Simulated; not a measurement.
**GaP (F-43m): modes against biaxial strain in the (111) plane**

Aim: how do the optical modes of GaP (F-43m) shift and split under this strain?

Method: DFT LDA, scalar-relativistic, plane waves, PAW; PAW set soft_1.

Report form: the programs' logs are mostly left out.

## (1) The starting structure

The structure is cubic, space group F-43m (No. 216). The conventional cell has a = 5.451 Å, b = 5.451 Å, c = 5.451 Å, α = 90.00°, β = 90.00°, γ = 90.00°. Nearest to P lie 4 Ga at 2.36 Å. Nearest to Ga lie 4 P at 2.36 Å. Farther neighbours are not listed.

## (2) Relaxation

Harmonic phonons are second derivatives at a point where the forces vanish, and they are wanted at zero stress, so atoms and cell are relaxed first.

File input.yaml:

```yaml
crystal:
  lattice:
    - [0.0, 2.72525, 2.72525]
    - [2.72525, 0.0, 2.72525]
    - [2.72525, 2.72525, 0.0]
  atoms:
    - { symbol: P, position: [0.75, 0.75, 0.75] }
    - { symbol: Ga, position: [0.0, 0.0, 0.0] }
kpoints:
  mp_grid: { grid: [8, 8, 8] }
hamiltonian:
  xc: lda
  pseudopotentials: { kind: paw, paw: { folder: soft_1 }, xc_functional: pbe }
scf:
  occupations: { method: gaussian, width: 0.02 }
output:
  forces: true
  stress: true
  eigenvalues: true
relax:
  adjacent_minimum: "off"
  f_tol: 0.005
  max_steps: 80
  cell: { stress_tol: 0.05 }
```

Launch:

```bash
dft run input.yaml --threads 4 --pin off --max-ram 10240MiB --backend cpu --events-out ev --progress --plain --runs-dir out
```

Run time: 2.4 s. Hardware: 4 threads of Intel Xeon 6975P-C (Granite Rapids), shared host; peak memory 0.39 GiB; 8.1 s of CPU time.

Step by step:

```
step  energy less that of the first step (eV)  largest force component (eV/Å)  pressure (GPa)  volume (Å³)
   1                                   0.0000                          0.0000           -2.74        40.48
   2                                  -0.0106                          0.0000           -0.86        39.56
   3                                  -0.0116                          0.0000            0.05        39.16
   4                                  -0.0116                          0.0000            0.00        39.18
  5*                                  -0.0115                          0.0000            0.00        39.18
```

Relaxation steps marked * repeat the geometry before them on a plane-wave basis chosen anew for their cell, so energy and pressure can jump there.

Forces are held to the 24 operations that the run works with; a distortion that breaks them can't arise in this run.

```
conventional cell, symmetrised  before  after  change
                         a (Å)   5.451  5.391  -1.1 %
                         b (Å)   5.451  5.391  -1.1 %
                         c (Å)   5.451  5.391  -1.1 %
              volume (Å³/atom)   20.24  19.59  -3.2 %
```

Final coordinates:

```
P Ga
1.0
     0.00000    2.69571    2.69571
     2.69571    0.00000    2.69571
     2.69571    2.69571    0.00000
P Ga
1 1
Direct
  0.75000 0.75000 0.75000
  0.00000 0.00000 0.00000
```

Numbers from this step:

| Item | Value |
| --- | --- |
| pressure | -0.001128 GPa |
| gap on the k-mesh | 1.430 eV |
| volume per atom | 19.59 Å³ |

In this step the volume went from 20.24 to 19.59 Å³/atom.

## (3) Tight relaxation

A first tight relaxation and response on 8×8×8 k points, not shown, drew a warning on the mesh, so the tight relaxation is repeated on 12×12×12 points.

input.yaml, the sections that differ from step 2:

```yaml
crystal:
  lattice:
    - [0.0, 2.6957057116, 2.6957057116]
    - [2.6957057116, 0.0, 2.6957057116]
    - [2.6957057116, 2.6957057116, 0.0]
  atoms:
    - { symbol: P, position: [0.75, 0.75, 0.75] }
    - { symbol: Ga, position: [0.0, 0.0, 0.0] }
kpoints:
  mp_grid: { grid: [12, 12, 12] }
scf:
  occupations: { method: fixed }
relax:
  adjacent_minimum: "off"
  f_tol: 0.001
  max_steps: 60
  cell: { stress_tol: 0.01 }
# hamiltonian, output: as in step 2
```

Wall time 1.4 s (4 threads); peak memory 0.42 GiB.

Little changed from the start: no atom moved by 0.005 Å and no cell edge by 0.1 %.

This step gave:

| Quantity | Value |
| --- | --- |
| pressure | 0.002335 GPa |
| gap on the k-mesh | 1.387 eV |

The forces vanish by symmetry and the pressure is 0.002 GPa, within the tolerances set. The cell now holds 19.59 Å³/atom.

## (4) Zone-centre response at rest

The modes at rest are the reference of the series, and the response to a field gives the dielectric tensor and the Born charges.

input.yaml: that of step 3 with these lines changed.

```diff
@@ -16,9 +16,6 @@
 output:
-  forces: true
-  stress: true
   eigenvalues: true
-relax:
-  adjacent_minimum: "off"
-  f_tol: 0.001
-  max_steps: 60
-  cell: { stress_tol: 0.01 }
+phonons:
+  method: dfpt
+  dielectric: true
+  rigid_motions: translations
```

Wall time 17 s (4 threads); peak memory 0.85 GiB.

This step gave:

| Quantity | Value |
| --- | --- |
| sum-rule residual before enforcement | 1.03e-4 eV/Å² |
| miss of the charge sum rule | 7.98e-5 e |
| estimated error of the dielectric tensor | 0.03008 |
| estimated error of the Born charges | 0.01355 e |
| point group | -43m |
| highest optical mode at the zone centre (no LO-TO term) | 365.0 cm⁻¹ |
| lowest optical zone-centre mode | 365.0 cm⁻¹ |
| mean high-frequency dielectric constant | 10.64 |
| largest Born charge (third of the trace) | -2.047 e |
| mean static dielectric constant | 12.48 |
| top of the zone-centre spectrum with the field | 395.3 cm⁻¹ |

Without the LO-TO term. Patterns of degenerate modes are one choice out of their space. Modes at Γ, with each element's share of the kinetic energy:

```
mode  frequency (cm⁻¹)  symmetry  P %  Ga %
   1               0.0  acoustic   31    69
   2               0.0  acoustic   31    69
   3               0.0  acoustic   31    69
   4             365.0        T2   69    31
   5             365.0        T2   69    31
   6             365.0        T2   69    31
```

Displacements in mode 4 (365.0 cm⁻¹), the largest set to 1:
```
P1   0.00  1.00  0.00
Ga2  0.00 -0.44  0.00
```

Optical modes at the zone centre, without and with the macroscopic field of the longitudinal modes; each column is sorted by frequency, so a row need not hold one and the same mode. Modes with and without the field, by row:

```
rank among optical modes  no field (cm⁻¹)  q along (1, 0, 0) (cm⁻¹)
                       1              365                       365
                       2              365                       365
                       3              365                     395.3
```

Born charge (rows field, columns displacement) (e), principal values of the symmetric part by kind of site:

```
atom  atoms with these values    low  middle   high   mean
  P1                        1  -2.05   -2.05  -2.05  -2.05
 Ga2                        1   2.05    2.05   2.05   2.05
```

In full for Ga2:

```
2.05 0.00 0.00
0.00 2.05 0.00
0.00 0.00 2.05
```

High-frequency dielectric tensor:

```
10.64  0.00  0.00
 0.00 10.64  0.00
 0.00  0.00 10.64
```

Static dielectric tensor (ions relaxed, fixed cell):

```
12.48  0.00  0.00
 0.00 12.48  0.00
 0.00  0.00 12.48
```

Transverse modes. Infrared lines, with heights relative to the strongest:

```
position (cm⁻¹)  label  relative intensity
            365     T2                 100
```

Before it was imposed, the acoustic sum rule was missed by 1.0e-4 eV/Å² and the charge sum rule by 8.0e-5 e. Small misses are needed for a sound result but don't prove that mesh and cutoff are converged. The lowest optical mode is real, 365 cm⁻¹.

The log warns of the k mesh: “the force constants stand on the 12×12×12 k-mesh, whose period is 13.02 times the interband length at k = (0.0000, 0.0000, 0.0000), direct gap 1.881 eV, under 14: take them and everything formed from them as unconverged”. So the frequencies of this run count as unconverged too.

## (5) Relaxation of a member: biaxial strain of +4 % in the (111) plane

The cell takes a biaxial strain of +4 % in the (111) plane. The strained lengths are held, while the rest of the cell and the atoms relax.

File input.yaml:

```yaml
crystal:
  lattice:
    - [-0.0952440168, 2.7082899232, 2.7082899232]
    - [2.7082899232, -0.0952440168, 2.7082899232]
    - [2.7082899232, 2.7082899232, -0.0952440168]
  atoms:
    - { symbol: P, position: [0.7480999998, 0.7480999998, 0.7480999998] }
    - { symbol: Ga, position: [0.0019000002, 0.0019000002, 0.0019000002] }
  conventional_axes: [[-1, 1, 0], [0, -1, 1], [1, 1, 1]]
kpoints:
  mp_grid: { grid: [12, 12, 12] }
hamiltonian:
  xc: lda
  pseudopotentials: { kind: paw, paw: { folder: soft_1 }, xc_functional: pbe }
scf:
  occupations: { method: gaussian, width: 0.02 }
output:
  forces: true
  stress: true
  eigenvalues: true
relax:
  adjacent_minimum: "off"
  f_tol: 0.001
  max_steps: 60
  cell: { stress_tol: 0.01, fix: [a, b, gamma] }
```

The job ended after 6.7 s (4 threads; peak memory 0.51 GiB).

Relaxation path:

```
step  energy less that of the first step (eV)  largest force component (eV/Å)  pressure (GPa)  volume (Å³)
   1                                   0.0000                          0.0341           -4.97        41.82
   2                                  -0.0005                          0.0038           -4.71        41.65
   3                                  -0.0005                          0.0020           -4.72        41.65
   4                                  -0.0005                          0.0000           -4.73        41.66
  5*                                  -0.0005                          0.0000           -4.73        41.66
```

Relaxation steps marked * repeat the geometry before them on a plane-wave basis chosen anew for their cell, so energy and pressure can jump there.

The run keeps the 6 symmetry operations that it works with, so distortions that break them were not tested.

```
conventional cell, symmetrised  before  after  change
                         a (Å)   3.965  3.965  -0.0 %
                         b (Å)   3.965  3.965  -0.0 %
                         c (Å)   9.217  9.180  -0.4 %
              volume (Å³/atom)   20.91  20.83  -0.4 %
```

Final coordinates:

```
P Ga
1.0
    -0.10235    2.70118    2.70118
     2.70118   -0.10235    2.70118
     2.70118    2.70118   -0.10235
P Ga
1 1
Direct
  0.74755 0.74755 0.74755
  0.00245 0.00245 0.00245
```

This step gave:

| Property | Result |
| --- | --- |
| pressure | -4.729 GPa |
| gap on the k-mesh | 0.6727 eV |
| volume per atom | 20.83 Å³ |

The largest force component left is 0.0053 meV/Å.

## (6) Zone-centre modes of the member: biaxial strain of +4 % in the (111) plane

The zone-centre modes follow for biaxial strain of +4 % in the (111) plane, with the response to a field.

input.yaml, the sections that differ from step 5:

```yaml
crystal:
  lattice:
    - [-0.1023521338, 2.7011818062, 2.7011818062]
    - [2.7011818062, -0.1023521338, 2.7011818062]
    - [2.7011818062, 2.7011818062, -0.1023521338]
  atoms:
    - { symbol: P, position: [0.7475510318, 0.7475510318, 0.7475510318] }
    - { symbol: Ga, position: [0.0024489682, 0.0024489682, 0.0024489682] }
scf:
  occupations: { method: fixed }
output:
  eigenvalues: true
phonons:
  method: dfpt
  dielectric: true
  rigid_motions: translations
# kpoints, hamiltonian: as in step 5
# relax: removed
```

Wall time 23 s (4 threads); peak memory 1.2 GiB.

This step gave:

| Item | Value |
| --- | --- |
| sum-rule residual before enforcement | 1.31e-5 eV/Å² |
| miss of the charge sum rule | 1.43e-4 e |
| estimated error of the dielectric tensor | 0.03399 |
| estimated error of the Born charges | 0.01359 e |
| point group | 3m |
| highest optical mode at the zone centre (no LO-TO term) | 354.5 cm⁻¹ |
| lowest optical zone-centre mode | 328.1 cm⁻¹ |
| mean high-frequency dielectric constant | 11.40 |
| largest Born charge (third of the trace) | -2.162 e |
| mean static dielectric constant | 13.70 |
| top of the zone-centre spectrum with the field | 372.8 cm⁻¹ |

Without the LO-TO term. Patterns of degenerate modes are one choice out of their space. Modes at Γ, with each element's share of the kinetic energy:

```
mode  frequency (cm⁻¹)  symmetry  P %  Ga %
   1               0.0  acoustic   31    69
   2               0.0  acoustic   31    69
   3               0.0  acoustic   31    69
   4             328.1         E   69    31
   5             328.1         E   69    31
   6             354.5        A1   69    31
```

Displacements in mode 4 (328.1 cm⁻¹), the largest set to 1:
```
P1  -0.14 -0.86  1.00
Ga2  0.06  0.38 -0.44
```

Displacements in mode 6 (354.5 cm⁻¹), the largest set to 1:
```
P1   1.00  1.00  1.00
Ga2 -0.44 -0.44 -0.44
```

Transverse modes. Infrared lines, with heights relative to the strongest:

```
position (cm⁻¹)  label  relative intensity
            328      E                 100
            354     A1                  40
```

Without the LO-TO term the lowest optical mode is real, 328 cm⁻¹, and the highest lies at 354.5 cm⁻¹.

The log warns of the k mesh: “the force constants stand on the 12×12×12 k-mesh, whose period is 11.54 times the interband length at k = (0.0000, 0.0000, 0.0000), direct gap 1.060 eV, under 14: take them and everything formed from them as unconverged”. So the frequencies of this run count as unconverged too.

## (7) Relaxation of a member: biaxial strain of -4 % in the (111) plane

The cell takes a biaxial strain of -4 % in the (111) plane. The strained lengths are held, while the rest of the cell and the atoms relax.

File input.yaml:

```yaml
crystal:
  lattice:
    - [0.0983958126, 2.6862732958, 2.6862732958]
    - [2.6862732958, 0.0983958126, 2.6862732958]
    - [2.6862732958, 2.6862732958, 0.0983958126]
  atoms:
    - { symbol: P, position: [0.7522911559, 0.7522911559, 0.7522911559] }
    - { symbol: Ga, position: [-0.0022911559, -0.0022911559, -0.0022911559] }
  conventional_axes: [[-1, 1, 0], [0, -1, 1], [1, 1, 1]]
kpoints:
  mp_grid: { grid: [12, 12, 12] }
hamiltonian:
  xc: lda
  pseudopotentials: { kind: paw, paw: { folder: soft_1 }, xc_functional: pbe }
scf:
  occupations: { method: gaussian, width: 0.02 }
output:
  forces: true
  stress: true
  eigenvalues: true
relax:
  adjacent_minimum: "off"
  f_tol: 0.001
  max_steps: 60
  cell: { stress_tol: 0.01, fix: [a, b, gamma] }
```

It took 6.6 s on 4 threads; peak memory 0.51 GiB.

Step by step:

```
step  energy less that of the first step (eV)  largest force component (eV/Å)  pressure (GPa)  volume (Å³)
   1                                   0.0000                          0.0815            7.05        36.64
   2                                  -0.0014                          0.0307            6.45        36.81
   3                                  -0.0015                          0.0023            6.33        36.84
   4                                  -0.0015                          0.0000            6.34        36.83
  5*                                  -0.0015                          0.0000            6.34        36.83
```

Relaxation steps marked * repeat the geometry before them on a plane-wave basis chosen anew for their cell, so energy and pressure can jump there.

Forces are held to the 6 operations that the run works with; a distortion that breaks them can't arise in this run.

```
conventional cell, symmetrised  before  after  change
                         a (Å)   3.660  3.660  +0.0 %
                         b (Å)   3.660  3.660  +0.0 %
                         c (Å)   9.476  9.525  +0.5 %
              volume (Å³/atom)   18.32  18.42  +0.5 %
```

Final coordinates:

```
P Ga
1.0
     0.10791    2.69579    2.69579
     2.69579    0.10791    2.69579
     2.69579    2.69579    0.10791
P Ga
1 1
Direct
  0.75314 0.75314 0.75314
  0.99686 0.99686 0.99686
```

This step gave:

```yaml
pressure: 6.339 GPa
gap_on_the_k_mesh: 0.8302 eV
volume_per_atom: 18.42 Å³
```

The largest force component left is 0.021 meV/Å.

For the gap on the k-mesh, step 5 gave 0.673 eV; this run, with strain -4 %, gives 0.830 eV.

## (8) Modes of this member: biaxial strain of -4 % in the (111) plane

The zone-centre modes follow for biaxial strain of -4 % in the (111) plane, with the response to a field.

input.yaml, the sections that differ from step 7:

```yaml
crystal:
  lattice:
    - [0.1079136377, 2.6957911209, 2.6957911209]
    - [2.6957911209, 0.1079136377, 2.6957911209]
    - [2.6957911209, 2.6957911209, 0.1079136377]
  atoms:
    - { symbol: P, position: [0.7531361549, 0.7531361549, 0.7531361549] }
    - { symbol: Ga, position: [-0.0031361549, -0.0031361549, -0.0031361549] }
scf:
  occupations: { method: fixed }
output:
  eigenvalues: true
phonons:
  method: dfpt
  dielectric: true
  rigid_motions: translations
# kpoints, hamiltonian: as in step 7
# relax: removed
```

Elapsed: 21 s, on 4 threads; peak memory 1.1 GiB.

Numbers from this step:

* sum-rule residual before enforcement: 2.51e-5 eV/Å²
* miss of the charge sum rule: 0.005069 e
* estimated error of the dielectric tensor: 0.04662
* estimated error of the Born charges: 0.01995 e
* highest optical mode at the zone centre (no LO-TO term): 394.7 cm⁻¹
* lowest optical zone-centre mode: 384.6 cm⁻¹
* mean high-frequency dielectric constant: 10.46
* largest Born charge (third of the trace): -1.961 e
* mean static dielectric constant: 12.03
* top of the zone-centre spectrum with the field: 420.0 cm⁻¹

(Continued in part 2 of 2.)

[Logs are printed without paths, hosts, clocks, repeated set-up lines and the standing remarks that a program may print on its own settings, such as how far it seeks lower states.]

[Hosts, paths, dates, database ids (printed as entryN), source tags and the programs' standing remarks are cut or masked in the printed files.]
